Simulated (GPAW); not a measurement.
# Fall of the in-plane electronic dielectric constant of rutile SnO₂ under a scissors shift, from one effective oscillator

The local-density approximation (LDA) makes the band gap of tin dioxide much too small. A common remedy, the scissors correction, moves all empty bands up by the same energy Δ. Anyone who uses such bands for an optical coating or a transparent electrode then needs to know how far the dielectric constant falls, and with it the refractive index. One oscillator fitted to the unshifted spectrum gives an estimate without a new sum over states. The first attempt below contains an error in how the shift enters the matrix elements; it is found and corrected further on.

The crystal is the rutile form, with the nuclei held fixed and the field in the xy plane, where all directions are equivalent by symmetry. Starting structures of one or more of the runs came from the Crystallography Open Database. The shift is a chosen value, not a computed self-energy, and it closes only part of the LDA gap error.

| quantity | symbol | value | unit | origin |
| --- | --- | --- | --- | --- |
| origin of the cell | cell | measured (diffraction) | – | structure |
| k-point mesh of the calculation | k | 7×7×9 | – | setting of the run |
| Lorentzian broadening of the spectrum | η | 0.15 | eV | setting of the run |
| least direct gap on the mesh | E_g^dir | 1.133 | eV | computed [1] |
| scissors shift | Δ | 1.2 | eV | chosen condition |
| static ε₁, unshifted, without local fields | ε(0) | 4.4643 | – | computed [2] |
| photon energy below the edge | E_b | 0.5555 | eV | chosen condition |
| ε₁ there, unshifted | ε(E_b) | 4.5002 | – | computed [2] |
| static ε₁, unshifted, with local fields (RPA) | ε_LF(0) | 4.346 | – | computed [2] |

[1] Computed: GPAW 26.7.0, DFT, LDA, plane-wave PAW (GPAW data sets), scalar-relativistic, bands on a dense mesh at fixed density.

[2] Computed: GPAW 26.7.0, DFT, LDA, plane-wave PAW (GPAW data sets), scalar-relativistic, linear-response TDDFT, optical limit.

## The oscillator energy from the dispersion

The starting point is the static response of independent electrons in length form, in Gaussian units and with both spins counted:

ε(0) − 1 = (16πe²/N_kV) Σ |x_cv|²/E_cv

The sum runs over k points, filled bands v and empty bands c. Here x_cv = ⟨c|x|v⟩, E_cv = E_c − E_v, N_k is the number of k points and V the cell volume. At photon energy E, the factor 1/E_cv becomes the mean of 1/(E_cv − E) and 1/(E_cv + E):

ε(E) − 1 = (16πe²/N_kV) Σ |x_cv|² E_cv/(E_cv² − E²)

The main approximation is to give all transitions one energy E₀. The sum over |x_cv|² is then a common factor, fixed by the static value:

ε(E) − 1 = (ε(0) − 1) E₀²/(E₀² − E²)

At the photon energy E_b, the ratio of the susceptibilities is therefore

q = (ε(0) − 1)/(ε(E_b) − 1) = 1 − E_b²/E₀²

q = (4.4643 − 1)/(4.5002 − 1) = 0.98974

Solving for the oscillator energy gives

E₀ = E_b/√(1 − q) = 0.5555 eV/√(1 − 0.98974) = 5.48 eV

The shift raises this energy to E₀ + Δ. The ratio of old to new energy is

f = E₀/(E₀ + Δ) = 5.48/(5.48 + 1.200) = 0.8204

## First attempt at the shifted constant

Optical matrix elements are often computed as momentum elements. With p_cv = i m ω_cv x_cv and ħω_cv = E_cv, the starting equation becomes

ε(0) − 1 = (16πe²ħ²/m²N_kV) Σ |p_cv|²/E_cv³

The scissors operator leaves the orbitals alone, so the elements p_cv stay as they were. Only the energies change, and the susceptibility is scaled by f³:

ε_Δ(0) = 1 + (4.4643 − 1) × 0.8204³ = 2.913

## A check on the absorption

The same treatment must also give a sensible absorption spectrum. The imaginary part of the length form is

ε₂(E) = (8π²e²/N_kV) Σ |x_cv|² δ(E_cv − E)

A rigid shift moves every delta function up by Δ and keeps its weight, so ε₂ should keep its height. In the momentum form that weight is proportional to |p_cv|²/E_cv². With p_cv held fixed, the height would be multiplied by f², and so drop to about two thirds. The two forms now disagree, though they describe the same orbitals.

The fault lies in the link between momentum and position. Light couples to the velocity, ẋ = (i/ħ)[H, x], which equals p/m only while the potential is local. The scissors operator S = Δ Σ |c⟩⟨c| is non-local and adds its own commutator:

⟨c|ẋ|v⟩ = (i/ħ)(E_cv + Δ) x_cv = (p_cv/m)(E_cv + Δ)/E_cv

The momentum elements do stay fixed, but they no longer represent the velocity. The square of the added factor cancels two of the three powers of f. What remains is the length form with shifted denominators, in which each transition's share is scaled by E_cv/(E_cv + Δ).

## The corrected values

Without local fields, one power of f replaces the wrong value 2.913 by

ε_Δ(0) = 1 + (ε(0) − 1) f = 1 + (4.4643 − 1) × 0.8204 = 3.842

Local fields are the microscopic fields set up by the uneven charge in the cell. Using the same factor for the constant that includes them is a further approximation:

ε_Δ,LF(0) = 1 + (ε_LF(0) − 1) f = 1 + (4.346 − 1) × 0.8204 = 3.745

Since n = √ε, the refractive index falls by

−δn/n = 100 % × (1 − √(3.745/4.346)) = 7.2 %

A lower bound follows as well. The factor E_cv/(E_cv + Δ) is smallest for the smallest E_cv, so the fall would be greatest if all the strength sat at the least direct gap. Without local fields this gives

ε_min = 1 + (ε(0) − 1) E_g^dir/(E_g^dir + Δ)

ε_min = 1 + (4.4643 − 1) × 1.133/(1.133 + 1.200) = 1 + 3.925/2.333 = 2.682

| step | symbol | value | unit |
| --- | --- | --- | --- |
| ratio of the susceptibilities | q | 0.98974 | – |
| oscillator energy | E_0 | 5.48 | eV |
| scaling factor | f | 0.8204 | – |
| shifted dielectric constant, no local fields | ε_Δ(0) | 3.842 | – |
| shifted constant with local fields, same factor | ε(Δ,LF)(0) | 3.745 | – |
| relative fall of the refractive index | -δn/n | 7.2 | % |
| lower bound: all strength at the edge | ε_min | 2.682 | – |

The references are fuller calculations at the same LDA level, with the shifted bands summed explicitly. They are not measurements.

| quantity | this estimate | held against | unit | estimate less reference |
| --- | --- | --- | --- | --- |
| without local fields, against the sum over states with shifted bands | 3.842 | 3.973 (a) | – | −0.13 (−3.3 %) |
| with local fields, against the RPA calculation with shifted bands | 3.745 | 3.867 (a) | – | −0.12 (−3.2 %) |

(a) Full calculation, as in [2].

## Why the estimate falls too far

The estimate of the constant is about 3 % low, but the question concerns the fall. With local fields the estimated fall, 4.346 − 3.745, is about 0.60, while the fuller calculation gives 4.346 − 3.867, or about 0.48. The oscillator overstates it by about a quarter.

The sign of this miss can be shown. Let s = 1/E_cv, and let ⟨ ⟩ denote the mean over transitions, weighted by their shares in ε(0) − 1. The exact factor without local fields is ⟨1/(1 + Δs)⟩. This function is convex in s, so

⟨1/(1 + Δs)⟩ ≥ 1/(1 + Δ⟨s⟩)

The dispersion well below the edge gives 1/E₀² = ⟨s²⟩, which is never less than ⟨s⟩². Hence ⟨s⟩ ≤ 1/E₀, and the exact factor cannot be smaller than f. Equality would need all transitions at one energy.

Broadening is too weak to explain the miss. It changes a transition's static share by about (η/E_cv)², which is some 2 % at the edge and below 0.1 % near E₀. It also weakens the dispersion slightly, but that raises E₀ and so makes the miss smaller, not larger. Local fields matter little too, since the miss is nearly the same with and without them.

## What this says of SnO₂

The miss reflects a broad spread of optical strength. Low-energy transitions govern the dispersion more strongly than they govern the response to a shift. An oscillator a little above 7 eV would reproduce the shifted constants, whereas the dispersion places it at 5.48 eV.

The reference without local fields also lies far above the bound of 2.682, so most of the strength must lie well above the edge.

For the chosen shift, then, the electronic constant falls by about 0.6 in the one-oscillator estimate and by about 0.5 in the fuller calculation. Neither includes the attraction between electron and hole, which would raise the constant again, so the shifted value alone should not be taken as a prediction for the real crystal.

Wall times in the study that this comes from, which may hold more runs than are used here (GPAW, LDA, SnO2, 6 atoms, cutoff 500 eV), all on 1 thread of Arm Neoverse V1, shared host:

| run | k-mesh | local-field cutoff | runs | wall time |
| --- | --- | --- | --- | --- |
| SCF | 5×5×7 | – | 1 | 40 s |
| states at fixed density | 7×7×9 | – | 1 | 6.5 min |
| dielectric function | 7×7×9 | 50 eV | 2 | 54 s each |

Each time is that of one step. Some steps read the files of earlier runs, which need not all be listed here.
